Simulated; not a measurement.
**Li_La (0) in a 64-atom cell of LiLaO2 (P2_1/c)**

One charge state (0) of a antisite in LiLaO2 (P2_1/c), run in a cell of 64 host atoms with 1 La taken out and 1 Li put in.

Program: an electronic-structure code. Level of theory: plane-wave PAW DFT, PBEsol; relaxation and single points of a defect supercell. Results are calculated unless marked as measured.

## Step 1: The starting structure

The cell holds 64 atoms: 17 Li, 15 La and 32 O. Cell: a = 10.981 Å, b = 9.563 Å, c = 10.981 Å, α = 111.2°, β = 111.8°, γ = 111.1°. It derives from LiLaO2 (space group P2_1/c). Nearest the centre at fractional (0.313, 0.498, 0.614): Li17 at 0.00 Å, O61 at 2.41 Å, O49 at 2.45 Å, O46 at 2.46 Å, O34 at 2.48 Å, O57 at 2.50 Å, O40 at 2.53 Å, O41 at 2.54 Å.

Known beforehand: the electronic dielectric constant, (4.50, 4.58, 4.51), and the static one, principal values (19.87, 20.07, 24.42), from a response run on this crystal (DFPT, PBEsol) at that run's own cell.

The cell's shortest repeat is 9.6 Å.

## Step 2: Relaxing the atoms, PBEsol

Each atom starts 0.05 Å or so off its site in a random direction. Forces are taken at one point at (¼, ¼, ¼).

A first try with fixed occupations did not converge (100 cycles in all, 44 s). This run has a Fermi–Dirac width of 0.01 eV.

File q0.relax_smeared/input.yaml:

```yaml
crystal:
  lattice:
    - [-7.10172383, 6.15869257, 5.67639954]
    - [4.55785073, -6.15869257, 5.72242795]
    - [7.10172383, 6.15869257, -5.67639954]
  atoms:
    - { symbol: Li, position: [0.33570452, 0.3238903, 0.34722589] }
    - { symbol: Li, position: [0.33570452, 0.8238903, 0.84722589] }
    - { symbol: Li, position: [0.83570452, 0.3238903, 0.84722589] }
    - { symbol: Li, position: [0.83570452, 0.8238903, 0.34722589] }
    - { symbol: Li, position: [0.02333559, 0.4261097, 0.26181421] }
    - { symbol: Li, position: [0.02333559, 0.9261097, 0.76181421] }
    - { symbol: Li, position: [0.52333559, 0.4261097, 0.76181421] }
    - { symbol: Li, position: [0.52333559, 0.9261097, 0.26181421] }
    - { symbol: Li, position: [0.16429548, 0.1761097, 0.65277411] }
    - { symbol: Li, position: [0.16429548, 0.6761097, 0.15277411] }
    - { symbol: Li, position: [0.66429548, 0.1761097, 0.15277411] }
    - { symbol: Li, position: [0.66429548, 0.6761097, 0.65277411] }
    - { symbol: Li, position: [0.47666441, 0.0738903, 0.73818579] }
    - { symbol: Li, position: [0.47666441, 0.5738903, 0.23818579] }
    - { symbol: Li, position: [0.97666441, 0.0738903, 0.23818579] }
    - { symbol: Li, position: [0.97666441, 0.5738903, 0.73818579] }
    - { symbol: Li, position: [0.31346854, 0.49787746, 0.61403179] }
    - { symbol: La, position: [0.31346854, 0.99787746, 0.11403179] }
    - { symbol: La, position: [0.81346854, 0.49787746, 0.11403179] }
    - { symbol: La, position: [0.81346854, 0.99787746, 0.61403179] }
    - { symbol: La, position: [0.11615433, 0.25212254, 0.06559107] }
    - { symbol: La, position: [0.11615433, 0.75212254, 0.56559107] }
    - { symbol: La, position: [0.61615433, 0.25212254, 0.56559107] }
    - { symbol: La, position: [0.61615433, 0.75212254, 0.06559107] }
    - { symbol: La, position: [0.18653146, 0.00212254, 0.38596821] }
    - { symbol: La, position: [0.18653146, 0.50212254, 0.88596821] }
    - { symbol: La, position: [0.68653146, 0.00212254, 0.88596821] }
    - { symbol: La, position: [0.68653146, 0.50212254, 0.38596821] }
    - { symbol: La, position: [0.38384567, 0.24787746, 0.93440893] }
    - { symbol: La, position: [0.38384567, 0.74787746, 0.43440893] }
    - { symbol: La, position: [0.88384567, 0.24787746, 0.43440893] }
    - { symbol: La, position: [0.88384567, 0.74787746, 0.93440893] }
    - { symbol: O, position: [0.12729314, 0.05250471, 0.16469353] }
    - { symbol: O, position: [0.12729314, 0.55250471, 0.66469353] }
    - { symbol: O, position: [0.62729314, 0.05250471, 0.66469353] }
    - { symbol: O, position: [0.62729314, 0.55250471, 0.16469353] }
    - { symbol: O, position: [0.11218881, 0.19749529, 0.82478842] }
    - { symbol: O, position: [0.11218881, 0.69749529, 0.32478842] }
    - { symbol: O, position: [0.61218881, 0.19749529, 0.32478842] }
    - { symbol: O, position: [0.61218881, 0.69749529, 0.82478842] }
    - { symbol: O, position: [0.37270686, 0.44749529, 0.83530647] }
    - { symbol: O, position: [0.37270686, 0.94749529, 0.33530647] }
    - { symbol: O, position: [0.87270686, 0.44749529, 0.33530647] }
    - { symbol: O, position: [0.87270686, 0.94749529, 0.83530647] }
    - { symbol: O, position: [0.38781119, 0.30250471, 0.17521158] }
    - { symbol: O, position: [0.38781119, 0.80250471, 0.67521158] }
    - { symbol: O, position: [0.88781119, 0.30250471, 0.67521158] }
    - { symbol: O, position: [0.88781119, 0.80250471, 0.17521158] }
    - { symbol: O, position: [0.08328271, 0.18499896, 0.47130777] }
    - { symbol: O, position: [0.08328271, 0.68499896, 0.97130777] }
    - { symbol: O, position: [0.58328271, 0.18499896, 0.97130777] }
    - { symbol: O, position: [0.58328271, 0.68499896, 0.47130777] }
    - { symbol: O, position: [0.28630881, 0.06500104, 0.64828375] }
    - { symbol: O, position: [0.28630881, 0.56500104, 0.14828375] }
    - { symbol: O, position: [0.78630881, 0.06500104, 0.14828375] }
    - { symbol: O, position: [0.78630881, 0.56500104, 0.64828375] }
    - { symbol: O, position: [0.41671729, 0.31500104, 0.52869223] }
    - { symbol: O, position: [0.41671729, 0.81500104, 0.02869223] }
    - { symbol: O, position: [0.91671729, 0.31500104, 0.02869223] }
    - { symbol: O, position: [0.91671729, 0.81500104, 0.52869223] }
    - { symbol: O, position: [0.21369119, 0.43499896, 0.35171625] }
    - { symbol: O, position: [0.21369119, 0.93499896, 0.85171625] }
    - { symbol: O, position: [0.71369119, 0.43499896, 0.85171625] }
    - { symbol: O, position: [0.71369119, 0.93499896, 0.35171625] }
  host:
    repeats: [1, 1, 1]
    atoms:
      - { symbol: Li, position: [0.33570452, 0.3238903, 0.34722589] }
      - { symbol: Li, position: [0.33570452, 0.8238903, 0.84722589] }
      # ... 62 more atoms of the perfect host
basis:
  ecutwfc: 420
  xc_grid: 2
hamiltonian:
  xc: pbesol
kpoints:
  mp_grid: { grid: [1, 1, 1], shift: [0.25, 0.25, 0.25] }
scf:
  occupations: { method: fermi_dirac, width: 0.01 }
  max_iter: 100
output:
  forces: true
  charged_corrections:
    epsilon: [4.5, 4.58, 4.51]
    static_epsilon: [[20.94, 0.0, 1.74], [0.0, 19.87, 0.0], [1.74, 0.0, 23.55]]
    defect_position: [0.313469, 0.497877, 0.614032]
relax:
  f_tol: 0.02
  max_steps: 80
  random_displacement: { amplitude: 0.05, seed: 2457 }
checkpoint:
  write: "../q0.relax_smeared.run"
  compress: false
  write_wavefunctions: true
  write_every: 100000
```

The run is started by

```bash
$ dft run input.yaml --threads 4 --pin off --max-ram 7536MiB --backend cpu --events-out ev --progress --plain --runs-dir out
```

Numbers of over 12 decimals in the logs are rounded to 6 here.

Log:

```text
[... repeated set-up lines and file paths are left out, and long positions are rounded to six places ...]
Engine: dft, aarch64-unknown-linux-gnu
Pseudopotentials: kind: paw
Pseudopotential: Li, paw, valence charge 3, recommended cutoff 420 eV (normal), Li.paw
Pseudopotential: La, paw, valence charge 11, recommended cutoff 420 eV (normal), La.paw
Pseudopotential: O, paw, valence charge 6, recommended cutoff 420 eV (normal), O.paw
Functional definition: PBEsol
  exchange = pbesol_x
  correlation = pbesol_c
Crystal: 64 atoms, lattice volume = 819.245 Å³
Basis set: ecut = 420 eV, 16015 PW (Γ), exchange–correlation on 150×128×150 points (8 copies of the dense FFT grid, shifted against one another)
Bands: 268, of which v1, the nominal top of the filled ones, is band 204 counted from 1 (203 counted from 0)
Symmetry: 1 space group operations
k-points: 1
Non-local potential: Li, projectors of the file, l = 0: 3, l = 1: 2, l = 2: 1
Non-local potential: La, projectors of the file, l = 0: 3, l = 1: 2, l = 2: 2, l = 3: 3
Non-local potential: O, projectors of the file, l = 0: 2, l = 1: 2, l = 2: 1
PAW form: soft (Blöchl's): semilocal exchange-correlation on the pseudo side does not see the compensation charge
PAW frozen core: La, regenerated for the run's functional, and the local potential with it (the file was generated under x = pbe(κ = 0.804, μ = 0.219515), c = pbe(β = 0.066725))
PAW frozen core: O, regenerated for the run's functional, and the local potential with it (the file was generated under x = pbe(κ = 0.804, μ = 0.219515), c = pbe(β = 0.066725))
PAW one-centre angular grid: Li, 110 points (default); XC on 64 Gauss nodes
PAW one-centre angular grid: La, 590 points (default); XC on 64 Gauss nodes
PAW one-centre angular grid: O, 110 points (default); XC on 64 Gauss nodes
Initial density: superposition of atomic densities (neutral atoms: chi_scale 0, normalization atom), corrected by the library's trained network
Initial wavefunctions: pseudopotential atomic-orbital guess
Functional: x = pbesol(κ = 0.804, μ = 0.123457), c = pbesol(β = 0.046)
SCF iter   1: F=—  HF=-113909.977118 eV  |F-HF|=—  |Δ(HF+E_count)|=         —  Δρ=2.37e-2  dr2=6.52e0  ethr=1.77e-3  ⟨swp⟩=7.0  Hψ=1023  notcnv=0  defer=50
preconditioner: auto → Resta (q_TF=auto, 2.429 Å⁻¹)  ε∞=5.1  [insulator: Δε(μ)=0.041 eV  Ē_g=11.908 eV  σ=0.010 eV  W_gap=0.77  n_scr=194 (ndim 8)  ℏωp=24.1 eV  f_vac=0.002  D(μ)=40.11/eV (n_scr^D=366)  ε∞_Penn≈5.1]
SCF iter   2: F=—  HF=-113909.254555 eV  |F-HF|=—  |Δ(HF+E_count)|=   7.23e-1  Δρ=1.10e-2  dr2=5.29e-1  ethr=1.60e-3  ⟨swp⟩=3.0  Hψ=384  notcnv=0  defer=57
SCF iter   3: F=—  HF=-113909.178228 eV  |F-HF|=—  |Δ(HF+E_count)|=   7.63e-2  Δρ=5.79e-3  dr2=4.34e-1  ethr=1.30e-4  ⟨swp⟩=3.0  Hψ=225  notcnv=0  defer=57
SCF iter   4: F=—  HF=-113909.160905 eV  |F-HF|=—  |Δ(HF+E_count)|=   1.73e-2  Δρ=2.51e-3  dr2=7.20e-2  ethr=1.06e-4  ⟨swp⟩=2.0  Hψ=217  notcnv=0  defer=57
SCF iter   5: F=—  HF=-113909.155816 eV  |F-HF|=—  |Δ(HF+E_count)|=   5.09e-3  Δρ=4.40e-3  dr2=2.38e-1  ethr=1.76e-5  ⟨swp⟩=3.0  Hψ=223  notcnv=0  defer=57  recentre
SCF iter   6: F=—  HF=-113909.152099 eV  |F-HF|=—  |Δ(HF+E_count)|=   3.72e-3  Δρ=1.26e-3  dr2=1.17e-2  ethr=1.76e-5  ⟨swp⟩=2.0  Hψ=219  notcnv=0  defer=57
SCF iter   7: F=—  HF=-113909.151267 eV  |F-HF|=—  |Δ(HF+E_count)|=   8.32e-4  Δρ=7.71e-4  dr2=6.75e-3  ethr=2.88e-6  ⟨swp⟩=2.0  Hψ=215  notcnv=0  defer=57
SCF iter   8: F=—  HF=-113909.151141 eV  |F-HF|=—  |Δ(HF+E_count)|=   1.25e-4  Δρ=7.56e-4  dr2=6.83e-3  ethr=1.65e-6  ⟨swp⟩=1.0  Hψ=268  notcnv=0  defer=57
SCF iter   9: F=—  HF=-113909.151016 eV  |F-HF|=—  |Δ(HF+E_count)|=   1.26e-4  Δρ=2.98e-4  dr2=1.03e-3  ethr=1.65e-6  ⟨swp⟩=1.0  Hψ=211  notcnv=0  defer=57
SCF iter  10: F=—  HF=-113909.150991 eV  |F-HF|=—  |Δ(HF+E_count)|=   2.52e-5  Δρ=1.20e-4  dr2=1.79e-4  ethr=2.52e-7  ⟨swp⟩=2.0  Hψ=214  notcnv=0  defer=57
SCF iter  11: F=-113909.150984 eV  HF=-113909.150987 eV  |F-HF|=2.91e-6  |Δ(HF+E_count)|=   3.65e-6  Δρ=1.98e-5  dr2=3.81e-6  ethr=2.45e-9  ⟨swp⟩=3.0  Hψ=845  notcnv=0
SCF 1 converged in 11 iterations: F = -113909.150984 eV  dr2 = 3.81e-6
  greatest PAW one-centre occupation: 1.000 electrons in one spin orbital (limit 2), on the Li atom at site 3 (counted from 0), in its partial waves of l = 0
relax step   1: F+E_penalty+E_count = -113909.15098397 eV  Δ(F+E_penalty+E_count) = +0.000e0 eV  max|allowed force component| = 1.202e0 eV/Å  Δτ_max = 0.0000 Å  (11 SCF iters, dr2 threshold 1.00e-5 eV, accepted)
[... the SCF cycles and remarks between the steps are left out from here to the last step ...]
relax step   2: F+E_penalty+E_count = -113909.24470698 eV  Δ(F+E_penalty+E_count) = -9.372e-2 eV  max|allowed force component| = 1.561e0 eV/Å  Δτ_max = 0.1938 Å  (8 SCF iters, dr2 threshold 9.03e-5 eV, accepted)
relax step   3: F+E_penalty+E_count = -113910.30128969 eV  Δ(F+E_penalty+E_count) = -1.057e0 eV  max|allowed force component| = 5.254e-1 eV/Å  Δτ_max = 0.0997 Å  (7 SCF iters, dr2 threshold 1.00e-4 eV, accepted)
relax step   4: F+E_penalty+E_count = -113910.45984655 eV  Δ(F+E_penalty+E_count) = -1.586e-1 eV  max|allowed force component| = 4.200e-1 eV/Å  Δτ_max = 0.2000 Å  (7 SCF iters, dr2 threshold 3.13e-5 eV, accepted)
relax step   5: F+E_penalty+E_count = -113910.61227942 eV  Δ(F+E_penalty+E_count) = -1.524e-1 eV  max|allowed force component| = 1.672e-1 eV/Å  Δτ_max = 0.1953 Å  (8 SCF iters, dr2 threshold 2.00e-5 eV, accepted)
relax step   6: F+E_penalty+E_count = -113910.68117841 eV  Δ(F+E_penalty+E_count) = -6.890e-2 eV  max|allowed force component| = 1.285e-1 eV/Å  Δτ_max = 0.2000 Å  (9 SCF iters, dr2 threshold 4.43e-6 eV, accepted)
relax step   7: F+E_penalty+E_count = -113910.73039759 eV  Δ(F+E_penalty+E_count) = -4.922e-2 eV  max|allowed force component| = 1.023e-1 eV/Å  Δτ_max = 0.2000 Å  (8 SCF iters, dr2 threshold 2.62e-6 eV, accepted)
relax step   8: F+E_penalty+E_count = -113910.72288179 eV  Δ(F+E_penalty+E_count) = +7.516e-3 eV  max|allowed force component| = 2.642e-1 eV/Å  Δτ_max = 0.1945 Å  (7 SCF iters, dr2 threshold 6.18e-6 eV, rejected (line search))
SCF iter   1: F=—  HF=-113910.755830 eV  |F-HF|=—  |Δ(HF+E_count)|=         —  Δρ=3.03e-3  dr2=1.10e-1  ethr=1.45e-4  ⟨swp⟩=5.0  Hψ=750  notcnv=0  defer=56
SCF iter   2: F=—  HF=-113910.747351 eV  |F-HF|=—  |Δ(HF+E_count)|=   8.48e-3  Δρ=1.13e-3  dr2=1.30e-2  ethr=2.71e-5  ⟨swp⟩=2.0  Hψ=315  notcnv=0  defer=56
SCF iter   3: F=—  HF=-113910.745306 eV  |F-HF|=—  |Δ(HF+E_count)|=   2.05e-3  Δρ=6.80e-4  dr2=7.29e-3  ethr=3.18e-6  ⟨swp⟩=3.0  Hψ=420  notcnv=0  defer=56
SCF iter   4: F=—  HF=-113910.744589 eV  |F-HF|=—  |Δ(HF+E_count)|=   7.17e-4  Δρ=1.91e-4  dr2=4.37e-4  ethr=1.79e-6  ⟨swp⟩=2.0  Hψ=213  notcnv=0  defer=56
SCF iter   5: F=—  HF=-113910.744536 eV  |F-HF|=—  |Δ(HF+E_count)|=   5.37e-5  Δρ=1.18e-4  dr2=1.95e-4  ethr=1.07e-7  ⟨swp⟩=2.0  Hψ=408  notcnv=0  defer=56
SCF iter   6: F=—  HF=-113910.744539 eV  |F-HF|=—  |Δ(HF+E_count)|=   3.59e-6  Δρ=4.78e-5  dr2=2.65e-5  ethr=4.78e-8  ⟨swp⟩=1.0  Hψ=212  notcnv=0  defer=56
SCF iter   7: F=—  HF=-113910.744686 eV  |F-HF|=—  |Δ(HF+E_count)|=   1.47e-4  Δρ=1.51e-5  dr2=3.26e-6  ethr=6.49e-9  ⟨swp⟩=3.0  Hψ=417  notcnv=0  defer=56
SCF iter   8: F=—  HF=-113910.744686 eV  |F-HF|=—  |Δ(HF+E_count)|=   9.27e-8  Δρ=5.40e-6  dr2=3.68e-7  ethr=7.99e-10  ⟨swp⟩=1.0  Hψ=212  notcnv=0  defer=56
SCF iter   9: F=-113910.744686 eV  HF=-113910.744686 eV  |F-HF|=3.10e-8  |Δ(HF+E_count)|=   1.49e-8  Δρ=1.76e-6  dr2=4.42e-8  ethr=2.45e-11  ⟨swp⟩=4.0  Hψ=728  notcnv=0
SCF 9 converged in 9 iterations: F = -113910.744686 eV  dr2 = 4.42e-8
relax step   9: F+E_penalty+E_count = -113910.74468598 eV  Δ(F+E_penalty+E_count) = -1.429e-2 eV  max|allowed force component| = 1.765e-2 eV/Å  Δτ_max = 0.0943 Å  (9 SCF iters, accepted)
NSCF: frozen V_eff on 1 k-points
the band table was solved once a step of the walk had ended and its energy, with any forces and stress, was formed, with the checks that follow a solve (1306 applications of the Hamiltonian). They found nothing against the state; [...]
SCF converged after 9 iterations
Free energy (F): -113910.744686 eV
Harris-Foulkes:  -113910.744686 eV  (|F-HF|=3.10e-8)
Internal energy: -113910.724534 eV  (E = F + TS)
E sigma→0 (E₀):  -113910.734610 eV
Entropy (-TS):   -0.020152 eV (-0.315 meV/atom)
Fermi energy:    7.986521 eV
--- Per-component energies (eV) ---
  E_band       = -1499.108025
  E_kinetic    = 8888.278964
  E_local      = -16538.778717  (includes V_loc(G=0)·N_el)
  E_nonlocal   = 2454.755837
  E_hartree    = 5752.502787
  E_xc         = -4625.917703
  E_vxc        = -5485.590951  (∫ρ·V_xc dr)
  E_paw        = -85144.061231  (= ΣΔE_a)
  E_vpaw       = -2322.857334  (= ΣTr[D̂ρ^β])
  E_aug_tail   = 0.077298  (compensation charges beyond the density's cutoff)
  E_ewald      = -24701.253625
  E_core_change = 3.671855  (= ΣΔE_core)
  E_smearing   = -0.020152  (= −TS)
  E_closure    = -0.000000  (closes the sum)
  Σ components = -113910.744686   (vs F -113910.744686, Δ=0.00e0)
--- Forces (eV/Å), atoms counted from 1 ---
  atom   1  Li    -0.00047677     0.00508834    -0.00360923
  atom   2  Li     0.00028487    -0.00334893     0.00400064
  [... 4 atoms left out ...]
  atom   7  Li    -0.01426869     0.00403906     0.00064118
  [... 9 atoms left out ...]
  atom  17  Li    -0.00055214     0.00182737    -0.00494711
  [... 16 atoms left out ...]
  atom  34  O     -0.00597517     0.00859474     0.00537718
  [... 5 atoms left out ...]
  atom  40  O      0.00367086    -0.00720808    -0.00398097
  atom  41  O     -0.00174381     0.00841774     0.00900147
  [... 4 atoms left out ...]
  atom  46  O     -0.00093120     0.00206447    -0.00007118
  [... 2 atoms left out ...]
  atom  49  O     -0.00510603     0.00866403     0.00314728
  [... 7 atoms left out ...]
  atom  57  O      0.01081736    -0.00222967     0.00492002
  [... 3 atoms left out ...]
  atom  61  O      0.00146970    -0.00541251    -0.00235079
  [... 3 atoms left out ...]
  max |Σ_I F_I| component: 7.12e-5 eV/Å
--- Band table (eV) ---
  k-point 0: bands = ["-34.6182", "-34.5537", "-34.5370", "-34.5257", [... 260 left out ...] "13.5251", "13.5312", "13.5405", "13.5502"]
--- Relaxed structure (9 steps of the walk, 8 accepted, 0 SCFs on fresh bases) ---
  F+E_penalty+E_count = -113910.74468598 eV   max|allowed force component| = 1.765e-2 eV/Å
  atoms:
    - { symbol: Li, position: [0.335907, 0.328072, 0.345868] }
    - { symbol: Li, position: [0.335467, 0.801099, 0.834550] }
    [... 4 atoms left out ...]
    - { symbol: Li, position: [0.504842, 0.442537, 0.752386] }
    [... 9 atoms left out ...]
    - { symbol: Li, position: [0.257882, 0.405300, 0.524502] }
    [... 16 atoms left out ...]
    - { symbol: O, position: [0.111601, 0.562629, 0.671291] }
    [... 5 atoms left out ...]
    - { symbol: O, position: [0.632856, 0.710829, 0.842097] }
    - { symbol: O, position: [0.382860, 0.450818, 0.853322] }
    [... 4 atoms left out ...]
    - { symbol: O, position: [0.388324, 0.821165, 0.681149] }
    [... 2 atoms left out ...]
    - { symbol: O, position: [0.084189, 0.183907, 0.467261] }
    [... 7 atoms left out ...]
    - { symbol: O, position: [0.423065, 0.328446, 0.527067] }
    [... 3 atoms left out ...]
    - { symbol: O, position: [0.206262, 0.427497, 0.344736] }
    [... 3 atoms left out ...]
```

Elapsed: 88 s, on 4 threads of Arm Neoverse V2, shared host; peak memory 1.6 GiB.

The steps of the relaxation:

| step | energy less that of the first step (eV) | largest force component (eV/Å) |
| --- | --- | --- |
| 1 | 0.0000 | 1.2019 |
| 2 | -0.0937 | 1.5608 |
| 3 | -1.1503 | 0.5254 |
| 4 | -1.3089 | 0.4200 |
| 5 | -1.4613 | 0.1672 |
| 6 | -1.5302 | 0.1285 |
| 7 | -1.5794 | 0.1023 |
| 8 | -1.5719 | 0.2642 |
| 9 | -1.5937 | 0.0176 |

Relaxation step 8 was tried and not accepted.

The atoms that moved most (Å, from the sites as typed, ahead of the random displacement, the mean shift of all atoms taken out):

| atom | dx | dy | dz | length |
| --- | --- | --- | --- | --- |
| Li17 | -0.663 | -0.327 | -0.334 | 0.811 |
| Li12 | -0.081 | -0.101 | -0.656 | 0.668 |
| Li7 | 0.139 | -0.277 | 0.046 | 0.313 |
| O34 | 0.204 | -0.122 | -0.065 | 0.247 |
| Li9 | 0.017 | -0.004 | 0.208 | 0.209 |
| Li2 | -0.192 | 0.057 | -0.057 | 0.208 |
| O40 | 0.037 | 0.148 | 0.099 | 0.182 |
| O41 | 0.071 | 0.150 | -0.022 | 0.167 |

The largest force component ends at 0.0176 eV/Å, within the tolerance of 0.02 eV/Å. The energy fell by 1.59 eV, counted from the randomly displaced start.

Neighbours of Li17 at the end:

| atom | distance (Å) |
| --- | --- |
| O49 | 1.937 |
| O61 | 1.955 |
| O57 | 2.184 |
| Li1 | 2.404 |
| Li7 | 2.714 |
| Li15 | 2.826 |
| Li9 | 2.922 |
| Li12 | 3.018 |
| O34 | 3.057 |

(Continued in part 2 of 2.)

[Logs are printed without paths, hosts, clocks, repeated set-up lines and the standing remarks that a program may print on its own settings, such as how far it seeks lower states.]

[Hosts, paths, dates, database ids (printed as entryN), source tags and the programs' standing remarks are cut or masked in the printed files.]

[A defect's name tells the site on which it was built; relaxed atoms can leave that site.]

[For some hosts the program warned that the k-mesh of the response run may be too coarse for force constants and the static dielectric constant; such warnings are not shown here.]
